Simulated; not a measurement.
# Preparing MgO (Fm-3m) as a host crystal

Aim: the runs on the perfect crystal MgO (Fm-3m) that a defect calculation needs first.

Main program and level: unnamed code; plane-wave PAW DFT, PBEsol; relaxation of the host's cell and atoms, in the first sound run; inputs show where later runs differ.

**Measured values to reproduce.**

“Disentangling orbital and spin exchange interactions for Co2+ on a rocksalt lattice” (2018, arxiv:1807.05012) reports for MgO, rocksalt, by powder X-ray diffraction (polycrystalline end member, 300 K): lattice constant a (cubic cell parameter) 4.2118 ± 0.0001 Å [room-temperature value].

“Infrared Optical Properties of Ferropericlase (Mg1-xFexO): Experiment and Theory” (2007, arxiv:0704.2267) reports for MgO, rocksalt, by infrared reflectance, oscillator fit (wedged single crystal slab, 295 K): ε∞ (high-frequency dielectric constant) 2.95 ± 0.1.

This is a report of a sequence of runs, with most program output left out.

## (1) The starting structure

Symmetry: Fm-3m, No. 225, cubic system. The conventional cell has a = 4.212 Å, b = 4.212 Å, c = 4.212 Å, α = 90.00°, β = 90.00°, γ = 90.00°. Nearest to Mg lie 6 O at 2.11 Å. Nearest to O lie 6 Mg at 2.11 Å. Farther neighbours and most contacts between anions are not listed.

## (2) Host cell relaxation

Lattice and positions are set free, within the symmetry that the program keeps.

Input file cell/input.yaml:

```yaml
crystal:
  lattice:
    - [0.0, 2.106, 2.106]
    - [2.106, 0.0, 2.106]
    - [2.106, 2.106, 0.0]
  atoms:
    - { symbol: Mg, position: [0.0, 0.0, 0.0] }
    - { symbol: O, position: [0.5, 0.5, 0.5] }
basis:
  ecutwfc: 420
  xc_grid: 2
hamiltonian:
  xc: pbesol
kpoints:
  mp_grid: { grid: [11, 11, 11] }
scf:
  occupations: { method: fixed }
  max_iter: 100
relax:
  f_tol: 0.005
  max_steps: 60
  cell: {}
output:
  forces: true
  stress: true
checkpoint:
  write: "../cell.run"
  compress: false
  write_wavefunctions: false
  write_every: 100000
```

Started as:

```bash
dft run input.yaml --threads 4 --pin off --max-ram 9420MiB --backend cpu --events-out ev --progress --plain --runs-dir out
```

The job ended after 0.88 s (4 threads of Arm Neoverse V2, shared host; peak memory 0.26 GiB).

Little changed from the start: no atom moved by 0.005 Å and no cell edge by 0.1 %.

This step gave:

| Quantity | Value |
| --- | --- |
| pressure | 0.01554 GPa |

## (3) Dielectric tensors of the host

The response to a uniform electric field gives the electronic dielectric tensor.

This step: plane-wave PAW DFPT, PBEsol; dielectric tensors, Born charges and zone-centre modes of the host.

Input file eps/input.yaml:

```yaml
crystal:
  lattice:
    - [0.0, 2.1069932339, 2.1069932339]
    - [2.1069932339, 0.0, 2.1069932339]
    - [2.1069932339, 2.1069932339, 0.0]
  atoms:
    - { symbol: Mg, position: [0.0, 0.0, 0.0] }
    - { symbol: O, position: [0.5, 0.5, 0.5] }
basis:
  ecutwfc: 420
hamiltonian:
  xc: pbesol
kpoints:
  mp_grid: { grid: [10, 10, 10] }
scf:
  occupations: { method: fixed }
  max_iter: 100
phonons:
  method: dfpt
  dielectric: true
  rigid_motions: translations
```

It took 2.5 s on 4 threads; peak memory 0.34 GiB.

Electronic dielectric tensor:

```
3.25 0.00 0.00
0.00 3.25 0.00
0.00 0.00 3.25
```

Static dielectric tensor:

```
10.36  0.00  0.00
 0.00 10.36  0.00
 0.00  0.00 10.36
```

The electronic dielectric tensor is isotropic, 3.25. The static dielectric tensor is isotropic, 10.36.

## (4) Primitive cell on a dense mesh

A dense mesh gives the host's converged energy, against which the supercell's sampling is tested.

This step: plane-wave PAW DFT, PBEsol; single point of the host's primitive cell on a dense mesh.

Input file dense/input.yaml:

```yaml
crystal:
  lattice:
    - [0.0, 2.1069932339, 2.1069932339]
    - [2.1069932339, 0.0, 2.1069932339]
    - [2.1069932339, 2.1069932339, 0.0]
  atoms:
    - { symbol: Mg, position: [0.0, 0.0, 0.0] }
    - { symbol: O, position: [0.5, 0.5, 0.5] }
basis:
  ecutwfc: 420
  xc_grid: 2
hamiltonian:
  xc: pbesol
kpoints:
  mp_grid: { grid: [11, 11, 11] }
scf:
  occupations: { method: fermi_dirac, width: 0.01 }
  max_iter: 80
```

Run time: 0.29 s. Hardware: 4 threads; peak memory 0.24 GiB.

## (5) Self-consistent run

This step: plane-wave PAW DFT, PBEsol; single point of the defect-free supercell, a test of its k-points.

System of this step: MgO (Fm-3m). The cell holds 64 atoms: 32 Mg and 32 O. Cell: a = 8.428 Å, b = 8.428 Å, c = 8.428 Å, α = 90.0°, β = 90.0°, γ = 90.0°.

Input file pristine.sampling/input.yaml:

```yaml
crystal:
  lattice:
    - [8.4279729358, 0.0, 0.0]
    - [0.0, 8.4279729358, 0.0]
    - [0.0, 0.0, 8.4279729358]
  atoms:
    - { symbol: Mg, position: [0.0, 0.0, 0.0] }
    - { symbol: Mg, position: [0.0, 0.25, 0.25] }
    - { symbol: Mg, position: [0.25, 0.0, 0.25] }
    - { symbol: Mg, position: [0.25, 0.25, 0.0] }
    - { symbol: O, position: [0.0, 0.0, 0.25] }
    - { symbol: O, position: [0.0, 0.25, 0.0] }
    - { symbol: O, position: [0.25, 0.0, 0.0] }
    - { symbol: O, position: [0.25, 0.25, 0.25] }
[... 52 atom lines left out ...]
    - { symbol: O, position: [0.5, 0.5, 0.75] }
    - { symbol: O, position: [0.5, 0.75, 0.5] }
    - { symbol: O, position: [0.75, 0.5, 0.5] }
    - { symbol: O, position: [0.75, 0.75, 0.75] }
basis:
  ecutwfc: 420
  xc_grid: 2
hamiltonian:
  xc: pbesol
kpoints:
  mp_grid: { grid: [1, 1, 1] }
scf:
  occupations: { method: fermi_dirac, width: 0.01 }
  max_iter: 80
```

It took 2.8 s on 4 threads; peak memory 0.79 GiB.

This step gave:

```yaml
energy_over_dense_mesh: 0.009766 eV/atom
```

## (6) Summary of results

```
primitive cell vectors, lengths                                     : 2.980, 2.980, 2.980 Å
electronic dielectric constant                                      : 3.25
static dielectric constant                                          : 10.36
gap on the k-mesh of the response run (PBEsol)                      : 4.62 eV
energy an atom at the zone centre alone less that on the dense mesh : 0.010 eV
```

**Reading.** The k-mesh can miss the band edges, so this gap is an upper bound at this level. All at zero temperature.

Calculation against experiment:

| quantity | measured | PBEsol |
| --- | --- | --- |
| lattice constant a (Å) | 4.2118 | 4.214 (+0.1 %) |
| ε∞ (mean of the tensor) | 2.95 | 3.25 (+10.0 %) |

Measured values from arxiv:1807.05012 (2018) and arxiv:0704.2267 (2007).

How well it matches: The lattice constant a is off by +0.1 %: good agreement. The ε∞ is off by +10.0 %: fair agreement. The grades are ours: good and fair within 0.7 and 1.5 % for the lattice constant a and 7 and 18 % for the ε∞. Zero-point motion and thermal expansion (measured at up to 300 K) are not in the computed lattice constants.

[Logs are printed without paths, hosts, clocks, repeated set-up lines and the standing remarks that a program may print on its own settings, such as how far it seeks lower states.]

[Hosts, paths, dates, database ids (printed as entryN), source tags and the programs' standing remarks are cut or masked in the printed files.]

[Runs of the host that timed out are not shown.]

[For some hosts the program warned that the k-mesh of the response run may be too coarse for force constants and the static dielectric constant; such warnings are not always shown.]
